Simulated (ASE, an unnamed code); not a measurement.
# VOF3 (P2_1/c) (120 atoms): cheaper and dearer calculations compared, part 2 of 3

One fixed geometry of VOF3 (P2_1/c) (120 atoms) is solved on a ladder of settings. A setting counts as converged where the r.m.s. difference of forces stays under 1 % of the r.m.s. force.

unnamed code; Kohn-Sham DFT, PBE, PAW (set soft_2), plane waves.

The cell: 24 V, 24 O and 72 F. Sampling is at Γ alone, for a cell whose shortest periodic width is 9 Å.

So far. Step 4 (Cutoff 600 eV): Forces differ from the reference by 3.5 meV/Å r.m.s., 0.45 % of their size, within a tolerance of 1 %; the energy by -5.3 meV/atom.

## Step 5: Functional RPBE

This functional strengthens the gradient correction of exchange, which tends to weaken binding against PBE.

This step: Kohn-Sham DFT, RPBE, PAW (set soft_2), plane waves (unnamed code).

input.yaml reads:

```yaml
crystal:
  lattice:
    - [11.138, 0.0, 0.0]
    - [0.0, 15.021, 0.0]
    - [-0.21518, 0.0, 9.33852]
  atoms:
    [... the 120 atom lines of step 2 ...]
kpoints:
  mp_grid: { grid: [1, 1, 1] }
hamiltonian:
  xc: rpbe
scf:
  occupations: { method: fermi_dirac, width: 0.025 }
output:
  forces: true
  stress: true
  populations: intrinsic
  dos:
    method: { smearing: { sigma: 0.15 } }
    de: 0.1
    projected: { site_lists: { F: [F], O: [O], V: [V] } }
  eigenvalues: true
```

Command:

```
> dft run input.yaml --threads 8 --pin off --max-ram 15872MiB --backend cpu --events-out ev --progress --plain --runs-dir out
```

Numbers of over 12 decimals in the logs are rounded to 6 here.

Output:

```text
[...]
Crystal: 120 atoms, lattice volume = 1562.371 Å³
Basis set: ecut = 420 eV, 30549 PW (Γ), exchange–correlation on 150×216×128 points (8 copies of the dense FFT grid, shifted against one another)
Bands: 600, of which v1, the nominal top of the filled ones, is band 480 counted from 1 (479 counted from 0)
Symmetry: 1 space group operations
[...]
k-points: 1
[...]
SCF iter   1: F=—  HF=-142075.575440 eV  |F-HF|=—  |Δ(HF+E_count)|=         —  Δρ=6.31e-3  dr2=5.26e-1  ethr=1.77e-3  ⟨swp⟩=5.0  Hψ=1936  notcnv=0  defer=48
[...]
SCF iter  15: F=—  HF=-142075.572963 eV  |F-HF|=—  |Δ(HF+E_count)|=   2.20e-7  Δρ=4.67e-6  dr2=4.39e-7  ethr=5.78e-11  ⟨swp⟩=2.0  Hψ=954  notcnv=0  defer=107
SCF iter  16: F=-142075.572963 eV  HF=-142075.572963 eV  |F-HF|=1.99e-8  |Δ(HF+E_count)|=   7.16e-9  Δρ=1.70e-6  dr2=6.02e-8  ethr=1.04e-11  ⟨swp⟩=7.0  Hψ=2563  notcnv=0
SCF 1 converged in 16 iterations: F = -142075.572963 eV  dr2 = 6.02e-8
[...]
SCF converged after 16 iterations
Free energy (F): -142075.572963 eV
[...]
Internal energy: -142075.572963 eV  (E = F + TS)
E sigma→0 (E₀):  -142075.572963 eV
Fermi energy:    2.981124 eV
[...]
Σ components = -142075.572963   (vs F -142075.572963, Δ=0.00e0)
--- Forces (eV/Å), atoms counted from 1 ---
  atom   1  V      0.24983383    -2.34409356     1.02798519
  atom   2  V     -2.10656035    -1.27570433    -1.18553903
  atom   3  V     -2.51634174     1.33082374     0.18669481
  atom   4  V     -0.06349450    -0.27271779    -1.49868621
[...]
atom 120  F     -0.45823636     0.05578267    -0.73132651
  max |Σ_I F_I| component: 1.80e-4 eV/Å
--- Stress (GPa, compression-positive) ---
       10.392510       0.493068      -0.630005
        0.493068      10.271866      -0.327374
       -0.630004      -0.327374       9.170982
  P = ⅓ Tr σ = 9.9451 GPa (99.451 kbar)
--- Band table (eV) ---
[...]
--- intrinsic populations: 120 sites ---
  site symbol       q [e]
     0      V     11.4713
     1      V     11.4650
     2      V     11.4726
[...]
119      F      7.4351
  spilling = 0.000000 (of n_electrons = 960.000000)
```

Elapsed: 22 s, on 8 threads of Intel Xeon Platinum 8259CL at 2.50GHz (Skylake/Cascade Lake), shared host; peak memory 2.7 GiB.

Forces differ from the reference by 107 meV/Å r.m.s., 14 % of their size; the pressure by +3.7 GPa and the gap by +0.026 eV.

## Step 6: Own harder PAW set (1050 eV)

Another set of potentials is tried, to see how much of the result hangs on them. Both sets freeze the same number of core electrons. Besides, the cutoff goes from 420 to 1050 eV.

This step: Kohn-Sham DFT, PBE, PAW (dft set), plane waves (unnamed code).

input.yaml, the sections that differ from step 5:

```yaml
hamiltonian:
  xc: pbe
  pseudopotentials: { kind: paw, source: dft }
output:
  forces: true
  stress: true
  populations: true
  dos:
    method: { smearing: { sigma: 0.1 } }
    de: 0.1
    projected: { site_lists: { F: [F], O: [O], V: [V] } }
  eigenvalues: true
# crystal, kpoints, scf: as in step 5
```

Output:

```text
[...]
Crystal: 120 atoms, lattice volume = 1562.371 Å³
Basis set: ecut = 1050 eV, 120747 PW (Γ), exchange–correlation on 270×360×240 points (8 copies of the dense FFT grid, shifted against one another)
Bands: 600, of which v1, the nominal top of the filled ones, is band 480 counted from 1 (479 counted from 0)
Symmetry: 1 space group operations
[...]
k-points: 1
[...]
SCF iter   1: F=—  HF=-141955.925527 eV  |F-HF|=—  |Δ(HF+E_count)|=         —  Δρ=3.27e-1  dr2=2.07e3  ethr=3.10e-3  ⟨swp⟩=6.0  Hψ=2080  notcnv=0  defer=35
[...]
SCF iter  22: F=—  HF=-141776.960370 eV  |F-HF|=—  |Δ(HF+E_count)|=   1.25e-7  Δρ=3.95e-6  dr2=2.82e-7  ethr=9.90e-11  ⟨swp⟩=2.0  Hψ=943  notcnv=0  defer=106
SCF iter  23: F=-141776.960370 eV  HF=-141776.960370 eV  |F-HF|=2.57e-8  |Δ(HF+E_count)|=   1.55e-8  Δρ=1.67e-6  dr2=5.94e-8  ethr=1.04e-11  ⟨swp⟩=10.0  Hψ=2655  notcnv=0
SCF 1 converged in 23 iterations: F = -141776.960370 eV  dr2 = 5.94e-8
[...]
SCF converged after 23 iterations
Free energy (F): -141776.960370 eV
[...]
Internal energy: -141776.960370 eV  (E = F + TS)
E sigma→0 (E₀):  -141776.960370 eV
Fermi energy:    2.777965 eV
[...]
Σ components = -141776.960370   (vs F -141776.960370, Δ=0.00e0)
--- Forces (eV/Å), atoms counted from 1 ---
  atom   1  V      0.23960869    -2.32254701     1.04513342
  atom   2  V     -2.09055244    -1.26117444    -1.20222340
  atom   3  V     -2.48609005     1.31332329     0.15077816
  atom   4  V     -0.07615063    -0.28441209    -1.46501283
[...]
atom 120  F     -0.46855929     0.06949130    -0.61322261
  max |Σ_I F_I| component: 1.44e-4 eV/Å
--- Stress (GPa, compression-positive) ---
        6.687005       0.483517      -0.522854
        0.483517       6.620193      -0.326197
       -0.522854      -0.326197       5.377519
  P = ⅓ Tr σ = 6.2282 GPa (62.282 kbar)
--- Band table (eV) ---
[...]
--- Löwdin populations: 120 sites ---
  site symbol       q [e]
     0      V     11.4885
     1      V     11.4821
     2      V     11.4902
[...]
119      F      7.4061
  spilling = 0.002903 (of n_electrons = 960.000000)
```

Run time: 1.7 min. Hardware: 8 threads; peak memory 9.3 GiB.

Keys that differ from the reference: hamiltonian.pseudopotentials.kind = "paw" and hamiltonian.pseudopotentials.source = "dft".

Forces differ from the reference by 6.4 meV/Å r.m.s., 0.82 % of their size; the pressure by +0.023 GPa. It took 1.7 min and 23 cycles; the reference's time can't be set against it, since the two runs asked for unlike analyses.

## Step 7: Support functions low

With localised support functions most steps grow linearly with size, though the diagonalisation grows faster unless the density matrix is cut; this run measures error and cost at this size.

This step: Kohn-Sham DFT, PBE, PAW (set soft_2), localised support functions (low) (unnamed code).

input.yaml, as its differences from that of step 6:

```diff
@@ -11,5 +11,6 @@
   xc: pbe
-  pseudopotentials: { kind: paw, source: dft }
 scf:
   occupations: { method: fermi_dirac, width: 0.025 }
+  eigensolver: { kind: { support_functions: { accuracy: low } } }
+  max_iter: 150
 output:
```

Output:

```text
Warning: scf.eigensolver.kind.support_functions: disabling space-group detection — the functions' gradient is summed over unrotated k-points, so no spatial operation reduces the k-mesh or symmetrises the density; time reversal is kept, so that k and −k are solved as one point where they differ and the mesh holds both, and exact exchange and, on two spinor components, a DFT+U term hold to it where the run has them: [...]
settings of this run that can trade accuracy for cost: scf.eigensolver.kind.support_functions; scf.eigensolver.kind.support_functions.accuracy: low [...]
[...]
Crystal: 120 atoms, lattice volume = 1562.371 Å³
Basis set: ecut = 420 eV, 30549 PW (Γ), exchange–correlation on 180×240×144 points (8 copies of the dense FFT grid, shifted against one another)
Bands: 576, of which v1, the nominal top of the filled ones, is band 480 counted from 1 (479 counted from 0)
Symmetry: 1 space group operations
k-points: 1
[...]
SCF iter   1: F=—  HF=-141878.540767 eV  |F-HF|=—  |Δ(HF+E_count)|=         —  Δρ=3.20e-1  dr2=1.99e3  ethr=1.00e-1
[...]
SCF iter  11: F=—  HF=-141776.387018 eV  |F-HF|=—  |Δ(HF+E_count)|=   2.64e-3  Δρ=2.85e-5  dr2=6.02e-5  ethr=1.51e-8  κ⁻¹=1.1e-6(r=7)
SCF iter  12: F=-141776.389149 eV  HF=-141776.389164 eV  |F-HF|=1.54e-5  |Δ(HF+E_count)|=   2.15e-3  Δρ=1.51e-5  dr2=2.15e-5  ethr=6.27e-9
SCF 1 converged in 12 iterations: F = -141776.415453 eV  dr2 = 2.15e-5
[...]
output.dos: on the support functions the solved levels are converged up to 2.960 eV from the Fermi level, so that the curves end at 2.320 eV, below the run's highest bands: a larger scf.n_extra_bands or scf.max_iter (beside forces or a stress its default or more) can extend them
SCF converged after 12 iterations
Stability not checked: this state was not tested for a lower state beside it, because the mixer in use, unlike msr1, does not test its closes by its own steps (another_mixer; see scf.mixing.algorithm and scf.lower_state_search)
Free energy (F): -141776.415453 eV
[...]
Internal energy: -141776.415453 eV  (E = F + TS)
E sigma→0 (E₀):  -141776.415453 eV
Fermi energy:    2.802706 eV
[...]
Σ components = -141776.415453   (vs F -141776.415453, Δ=0.00e0)
--- Forces (eV/Å), atoms counted from 1 ---
  atom   1  V      0.26151402    -2.32036572     1.03261829
  atom   2  V     -2.10826702    -1.26497844    -1.18695904
  atom   3  V     -2.50112844     1.31619774     0.15869173
  atom   4  V     -0.05380712    -0.27473178    -1.47029453
[...]
atom 120  F     -0.46545972     0.06299360    -0.60140713
  max |Σ_I F_I| component: 1.96e-3 eV/Å
--- Stress (GPa, compression-positive) ---
        6.629732       0.481423      -0.522748
        0.481423       6.568491      -0.325438
       -0.522746      -0.325437       5.331490
  P = ⅓ Tr σ = 6.1766 GPa (61.766 kbar)
--- Band table (eV) ---
[...]
--- Löwdin populations: 120 sites ---
  site symbol       q [e]
     0      V     11.4695
     1      V     11.4638
     2      V     11.4714
[...]
119      F      7.4082
  spilling = 0.003022 (of n_electrons = 960.000000)
[...]
```

Elapsed: 2.2 min, on 8 threads; peak memory 5 GiB.

The program notes that the band table was not solved further than the SCF left it and it switched symmetry off.

Keys that differ from the reference: support_functions.accuracy = "low" and scf.max_iter = 150.

Forces differ from the reference by 5.0 meV/Å r.m.s., 0.64 % of their size, within a tolerance of 1 %; the energy by -7.3 meV/atom and the pressure by -0.029 GPa. It took 2.2 min and 12 cycles; the reference's time can't be set against it, since the two runs asked for unlike analyses.

## Step 8: Support functions medium

With localised support functions most steps grow linearly with size, though the diagonalisation grows faster unless the density matrix is cut; this run measures error and cost at this size. Besides, the program derives a nominal cutoff of 631 eV for this run, against the reference's 420.

This step: Kohn-Sham DFT, PBE, PAW (set soft_2), localised support functions (medium) (unnamed code).

input.yaml, as its differences from that of step 7:

```diff
@@ -13,3 +13,3 @@
   occupations: { method: fermi_dirac, width: 0.025 }
-  eigensolver: { kind: { support_functions: { accuracy: low } } }
+  eigensolver: { kind: { support_functions: { accuracy: medium } } }
   max_iter: 150
```

Output:

```text
[...]
Warning: basis.ecutwfc = 631 eV, auto-derived: no grid that the accuracy of the support functions lays serves the files at the lower one that their records recommend; a deck with other species or settings can derive another value
[...]
Crystal: 120 atoms, lattice volume = 1562.371 Å³
Basis set: ecut = 631 eV, 56235 PW (Γ), exchange–correlation on 192×250×160 points (8 copies of the dense FFT grid, shifted against one another)
Bands: 576, of which v1, the nominal top of the filled ones, is band 480 counted from 1 (479 counted from 0)
Symmetry: 1 space group operations
k-points: 1
[...]
SCF iter   1: F=—  HF=-141878.573125 eV  |F-HF|=—  |Δ(HF+E_count)|=         —  Δρ=3.20e-1  dr2=1.99e3  ethr=1.00e-1
[...]
SCF iter  14: F=—  HF=-141776.394257 eV  |F-HF|=—  |Δ(HF+E_count)|=   1.35e-3  Δρ=9.48e-6  dr2=3.46e-6  ethr=9.31e-10  κ⁻¹=3.1e-5(r=7)
SCF iter  15: F=-141776.395333 eV  HF=-141776.395334 eV  |F-HF|=8.96e-7  |Δ(HF+E_count)|=   1.08e-3  Δρ=5.12e-6  dr2=1.67e-6  ethr=3.61e-10
SCF 1 converged in 15 iterations: F = -141776.415640 eV  dr2 = 1.67e-6
[...]
SCF converged after 15 iterations
[...]
Free energy (F): -141776.415640 eV
[...]
Internal energy: -141776.415640 eV  (E = F + TS)
E sigma→0 (E₀):  -141776.415640 eV
Fermi energy:    2.803113 eV
[...]
Σ components = -141776.415640   (vs F -141776.415640, Δ=0.00e0)
--- Forces (eV/Å), atoms counted from 1 ---
  atom   1  V      0.26152863    -2.32005697     1.03254036
  atom   2  V     -2.10835742    -1.26489758    -1.18740682
  atom   3  V     -2.50201740     1.31637976     0.15917740
  atom   4  V     -0.05299502    -0.27491953    -1.47055365
[...]
atom 120  F     -0.46524595     0.06286331    -0.60095806
  max |Σ_I F_I| component: 1.33e-3 eV/Å
--- Stress (GPa, compression-positive) ---
        6.627609       0.481323      -0.522826
        0.481323       6.566160      -0.325424
       -0.522829      -0.325423       5.330461
  P = ⅓ Tr σ = 6.1747 GPa (61.747 kbar)
--- Band table (eV) ---
[...]
--- Löwdin populations: 120 sites ---
  site symbol       q [e]
     0      V     11.4696
     1      V     11.4639
     2      V     11.4713
[...]
119      F      7.4082
  spilling = 0.003022 (of n_electrons = 960.000000)
[...]
```

The job ended after 2.8 min (8 threads; peak memory 5.1 GiB).

Keys that differ from the reference: support_functions.accuracy = "medium" and scf.max_iter = 150.

Forces differ from the reference by 5.1 meV/Å r.m.s., 0.65 % of their size, within a tolerance of 1 %; the energy by -7.3 meV/atom and the pressure by -0.031 GPa. It took 2.8 min and 15 cycles; the reference's time can't be set against it, since the two runs asked for unlike analyses.

## Step 9: Another setting: scf.algorithm = "density_mixing"

Changed here: scf.algorithm = "density_mixing".

This step: Kohn-Sham DFT, PBE, PAW (set soft_2), plane waves (unnamed code).

input.yaml, as its differences from that of step 8:

```diff
@@ -13,4 +13,3 @@
   occupations: { method: fermi_dirac, width: 0.025 }
-  eigensolver: { kind: { support_functions: { accuracy: medium } } }
-  max_iter: 150
+  algorithm: density_mixing
 output:
```

Output:

```text
[...]
Crystal: 120 atoms, lattice volume = 1562.371 Å³
Basis set: ecut = 420 eV, 30549 PW (Γ), exchange–correlation on 150×216×128 points (8 copies of the dense FFT grid, shifted against one another)
Bands: 600, of which v1, the nominal top of the filled ones, is band 480 counted from 1 (479 counted from 0)
Symmetry: 1 space group operations
[...]
k-points: 1
[...]
SCF iter   1: F=—  HF=-141775.582025 eV  |F-HF|=—  |Δ(HF+E_count)|=         —  Δρ=6.83e-3  dr2=6.58e-1  ethr=1.77e-3  ⟨swp⟩=6.0  Hψ=1936  notcnv=0  defer=48
[...]
SCF iter  15: F=—  HF=-141775.539434 eV  |F-HF|=—  |Δ(HF+E_count)|=   1.93e-8  Δρ=5.48e-6  dr2=6.19e-7  ethr=8.68e-11  ⟨swp⟩=2.0  Hψ=805  notcnv=0  defer=107
SCF iter  16: F=-141775.539434 eV  HF=-141775.539434 eV  |F-HF|=1.82e-8  |Δ(HF+E_count)|=   4.12e-8  Δρ=1.60e-6  dr2=6.55e-8  ethr=1.04e-11  ⟨swp⟩=7.0  Hψ=2526  notcnv=0
SCF 1 converged in 16 iterations: F = -141775.539434 eV  dr2 = 6.55e-8
[...]
SCF converged after 16 iterations
Free energy (F): -141775.539434 eV
[...]
Internal energy: -141775.539434 eV  (E = F + TS)
E sigma→0 (E₀):  -141775.539434 eV
Fermi energy:    2.803159 eV
[...]
Σ components = -141775.539434   (vs F -141775.539434, Δ=0.00e0)
--- Forces (eV/Å), atoms counted from 1 ---
  atom   1  V      0.25357755    -2.31630994     1.03295807
  atom   2  V     -2.10300684    -1.25948583    -1.18882549
  atom   3  V     -2.49767302     1.31124068     0.16051286
  atom   4  V     -0.05973053    -0.28098495    -1.47213892
[...]
atom 120  F     -0.46541856     0.06378598    -0.60546429
  max |Σ_I F_I| component: 4.32e-5 eV/Å
--- Stress (GPa, compression-positive) ---
        6.649058       0.482274      -0.522253
        0.482274       6.600534      -0.325856
       -0.522252      -0.325856       5.367298
  P = ⅓ Tr σ = 6.2056 GPa (62.056 kbar)
--- Band table (eV) ---
[...]
--- Löwdin populations: 120 sites ---
  site symbol       q [e]
     0      V     11.4691
     1      V     11.4634
     2      V     11.4707
[...]
119      F      7.4086
  spilling = 0.003003 (of n_electrons = 960.000000)
```

It took 22 s on 8 threads; peak memory 2.7 GiB; 2.6 min of CPU time.

Forces differ from the reference by 0 meV/Å r.m.s., 0 % of their size. The change had no effect here: energy, forces and cycles are those of the reference.

## Step 10: Cost against change

Differences are against the plane-wave reference (Kohn-Sham DFT, PBE, PAW (set soft_2), plane waves), whose r.m.s. force component is 0.781 eV/Å. Energies are set beside the reference only for runs with its functional, potentials and electron count. The program adds a Pulay correction for the finite basis to its stress, so pressure follows the cutoff otherwise than in a code without one. Times are for 8 threads of Intel Xeon Platinum 8259CL at 2.50GHz (Skylake/Cascade Lake), shared host. The reference's time includes ELF and grids, which some other runs skip.

```
                             run  Δ force, r.m.s. (meV/Å)  share of r.m.s. force (%)  Δ energy (meV/atom)  Δ pressure (GPa)  Δ gap (eV)  cycles     time  host memory (GiB)
                       reference                        -                          -                    -                 -           -      16     28 s                2.7
                   cutoff 250 eV                      470                       60.2                 2366             0.174     -0.0025      18     18 s                1.6
                   cutoff 600 eV                     3.52                      0.450                -5.26           -0.0191      7.0e-4      16     33 s                4.2
                 functional RPBE                      107                       13.7                    -              3.74       0.026      16     22 s                2.7
    own harder PAW set (1050 eV)                     6.42                      0.822                    -            0.0226      3.0e-4      23  1.7 min                9.3
           support functions low                     4.99                      0.639                -7.30           -0.0291      0.0023      12  2.2 min                5.0
        support functions medium                     5.08                      0.650                -7.30           -0.0309      8.0e-4      15  2.8 min                5.1
scf.algorithm = "density_mixing"                        0                          0                    0                 0           0      16     22 s                2.7
```

(Continued in part 3 of 3.)

[Logs are printed without paths, hosts, clocks, repeated set-up lines and the standing remarks that a program may print on its own settings, such as how far it seeks lower states.]

[Hosts, paths, dates, database ids (printed as entryN), source tags and the programs' standing remarks are cut or masked in the printed files.]
